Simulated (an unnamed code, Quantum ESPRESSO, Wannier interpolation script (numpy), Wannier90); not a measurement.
# YHg in the unnamed code and in Quantum ESPRESSO with Wannier90, part 2 of 2

The same cell of YHg goes through two programs. Which numbers are robust?

unnamed code, and Quantum ESPRESSO with Wannier90; PBE, plane waves, spinors with spin–orbit coupling; Wannier interpolation.

So far. Step 4 (Berry-phase sums): On the meshes from coarse to fine the spin Hall component z:xy at 100 K reads 315, 328 and 324 (hbar/e) S/cm. The last step changes it by about 1 %, so at the Fermi energy the sum has settled for this model. Step 5 (SCF on spinors, Quantum ESPRESSO): The run, held to time reversal, converged; its Fermi energy lies at 14.10 eV on this program's zero.

## 9. Sums over the zone

Level of this step: Wannier interpolation of PBE plane-wave DFT on spinors with spin-orbit coupling, PseudoDojo norm-conserving fully relativistic potentials; rigid bands, intrinsic parts (Wannier interpolation script (numpy)).

The same sums are made on Wannier90's model.

A script takes Wannier90's subspace and gauge as they are, with no iterations of its own, and reads the exact spin matrices. Pairs of states closer than 0.02 eV are damped in the spin and orbital sums (the key broadening serves the optics alone). Meshes are rounded to multiples of the Wannier mesh, and the results are averaged over the point group, which imposes its zeros and equalities. 

The input, berry.in:

```
seed = w
model = wannier90
reduce_mesh = true
fermi_energy = 14.10051
temperature = 100
threads = 2
electrons = 15
meshes = 20 20 20  44 44 44  68 68 68
outer_window = 5.33 43.76
frozen_window = 5.33 17.1
broadening = 0.05
```

Launch:

```sh
python berry.py berry.in
```

Log:

```text
Wannier interpolation of Berry-phase quantities

 bands 74, functions 36, k-points 64 (4 4 4), neighbours 6
 states in the outer window: 66 to 72; frozen: 16 to 22
 subspace: Omega_I = 37.1761 A^2 [...]; least singular value of the projections 4.94e-02; [...]; share on the trial orbitals 0.9624
 total spread 63.6777 A^2
   n      centre (A)                     spread (A^2)
   1    1.8400    1.8400    1.8400     2.8656
   2    1.8400    1.8400    1.8400     2.8656
   3    1.8400    1.8400    1.8400     3.0886
   4    1.8400    1.8400    1.8400     3.0886
   5    1.8400    1.8400    1.8400     3.0887
   6    1.8400    1.8400    1.8400     3.0887
[...]
sums are averaged over 96 operations of the point group (48 with time reversal)
 Fermi level of the model for 15 electrons at 100 K: 14.0778 eV (-23 meV from the typed one)
 model ready after 4 s

 anomalous Hall conductivity at the Fermi level (S/cm)
   mesh            T = 0: yz          zx          xy    |  T: yz          zx          xy       seconds   points summed
   20   20   20          0.0         0.0         0.0  |         0.0         0.0         0.0      11.5      8000
   44   44   44          0.0         0.0         0.0  |         0.0         0.0         0.0       5.2      3584
   68   68   68          0.0         0.0         0.0  |         0.0         0.0         0.0      15.2     10560
 mesh 20 20 20: spin Hall z:xy x:yz y:zx     216.7     216.7     216.7; orbital    1734.5    1734.5    1734.5; Nernst   0.000   0.000   0.000
 mesh 44 44 44: spin Hall z:xy x:yz y:zx     221.9     221.9     221.9; orbital    1730.5    1730.5    1730.5; Nernst   0.000   0.000   0.000
 mesh 68 68 68: spin Hall z:xy x:yz y:zx     222.8     222.8     222.8; orbital    1738.8    1738.8    1738.8; Nernst   0.000   0.000   0.000
 largest part removed by the averaging on the shifted mesh 20 20 20 (noise of model and mesh): ahc 0, shc 2, ohc 29

 at the Fermi level, T = 100 K: states below 14.997, density of states 1.514 /eV a cell
[...]
plasma energies xx yy zz (eV):    4.256    4.256    4.256
[...]
spin Hall conductivity ((hbar/e) S/cm); rows current, columns field
   x         0.0        0.0        0.0
             0.0        0.0      222.8
             0.0     -222.8        0.0
   y         0.0        0.0     -222.8
             0.0        0.0        0.0
           222.8        0.0        0.0
   z         0.0      222.8        0.0
          -222.8        0.0        0.0
             0.0        0.0        0.0
 orbital (atom-centred) Hall conductivity ((hbar/e) S/cm); rows current, columns field
   x         0.0        0.0        0.0
             0.0        0.0     1738.8
             0.0    -1738.8        0.0
   y         0.0        0.0    -1738.8
             0.0        0.0        0.0
          1738.8        0.0        0.0
   z         0.0     1738.8        0.0
         -1738.8        0.0        0.0
             0.0        0.0        0.0
[...]
done after 36 s
```

It took 37 s on 2 threads of Arm Neoverse V1, shared host; peak memory 0.36 GiB.

Counting electrons on the dense mesh moves the Fermi energy by -23 meV from the typed one; the mesh and smearing of the self-consistent run and the miss of the model all enter. All sums of the script use the moved value.

The model follows the run's bands within 1.5 eV of the Fermi energy to 27 meV r.m.s. and 98 meV at worst, inside the 50 and 400 meV that were set as limits.

On the meshes from coarse to fine the spin Hall component z:xy at 100 K reads 217, 222 and 223 (hbar/e) S/cm. The last step changes it by under 1 %, so at the Fermi energy the sum has settled for this model.

## 10. The two chains compared

Potentials: PAW in the unnamed code, norm-conserving in Quantum ESPRESSO. Cutoffs 420 and 829.9 eV, self-consistent meshes 6×6×6 and 6×6×6, smearing 0.05 and 0.05 eV.

```csv
quantity,unnamed code,Quantum ESPRESSO
spin Hall conductivity ((hbar/e) S/cm),324,223
"miss along the path near the Fermi energy, r.m.s. (eV)",0.02501,0.027
```

The runs together, line z:xy. The spin Hall conductivity, z:xy by shift of the Fermi energy, zero at the neutral filling; values in (hbar/e) S/cm:

```csv
shift of the Fermi energy (eV),unnamed code,Quantum ESPRESSO
-1.50,-6.6,-7.8
-1.40,-33.1,-33.9
-1.30,-69,-71.6
-1.20,-99.6,-106
-1.10,-114,-120
-1.00,-116,-121
-0.90,-101,-102
-0.80,-60.9,-60.6
-0.65,15.9,14.8
-0.55,74.6,73.6
-0.45,151,153
-0.35,250,219
-0.25,293,236
-0.15,328,241
-0.05,347,232
0.00,324,223
0.05,241,206
0.15,-25.4,153
0.25,3.1,44.9
0.35,38.8,28.1
0.45,97.4,74.7
0.55,208,199
0.65,45.8,34.4
0.80,-35.7,-53.7
0.90,-140,-164
1.00,-225,-235
1.10,-287,-282
1.20,-336,-305
1.30,-423,-303
1.40,-627,-480
1.50,-393,-380
```

## 11. By hand

The volume an atom is 24.92 Å³, and its cube root, d = 2.92 Å, serves as a length scale. One conductance quantum over that length gives (e²/h)/d = 3.874×10⁻⁵ S / 2.92×10⁻⁸ cm = 1327 S/cm. The computed 223 (ħ/e) × S/cm is 0.17 of that. For a sample with a resistivity of 50 μΩ cm (σ = 2×10⁴ S/cm, a value assumed for the example) the spin Hall angle, θ = (2e/ħ) σ_s/σ, would be 2 × 223/20000 = 2.2 %; authors who leave out the factor 2 quote half of that.

## 12. What came out

- spin Hall conductivity, the unnamed code: 324 (hbar/e) S/cm
- spin Hall conductivity, Quantum ESPRESSO: 223 (hbar/e) S/cm

What this shows: The spin Hall conductivities, 324 and 223, differ by 31 % of the larger, more than the last mesh step of either sum. The cause can lie in the models or in the self-consistent states themselves; these runs don't tell which. Over the scan the two curves (z:xy) lie furthest apart at a shift of 1.35 eV (-568 against -350), which is 35 % of the larger curve's peak. Both models are summed by one script on like meshes, so this tests the states and the Wannier functions, not the sum. The spin operators differ too: projected for the unnamed code, exact for Quantum ESPRESSO. postw90, at 0 K, on coarse meshes and at the typed Fermi energy (+23 meV from the one used above), gives a spin Hall component z:xy of 193 on 12×12×12; sums at 0 K on such meshes scatter, so these are rough checks. The orbital Hall values in the logs, 1396 and 1739, rest on different operators (the key l_leaves_out is set in one alone) and can't be compared. Only the intrinsic part is computed; wherever there are carriers, scattering adds side-jump and skew parts of either sign.

[Logs and program files are shortened in this print: banners, set-up blocks, solver, clock and traceback lines can be left out without a mark of their own.]

[Logs are printed without paths, hosts, clocks, repeated set-up lines and the standing remarks that a program may print on its own settings, such as how far it seeks lower states.]

[Hosts, paths, dates, database ids (printed as entryN), source tags and the programs' standing remarks are cut or masked in the printed files.]

[Where a cell is said to come from a database of computed structures, the database is the Materials Project.]

[Lattice constants of own cells that a recipe calls measured were typed without a cited source.]

[This study's Quantum ESPRESSO runs used version 7.5.]
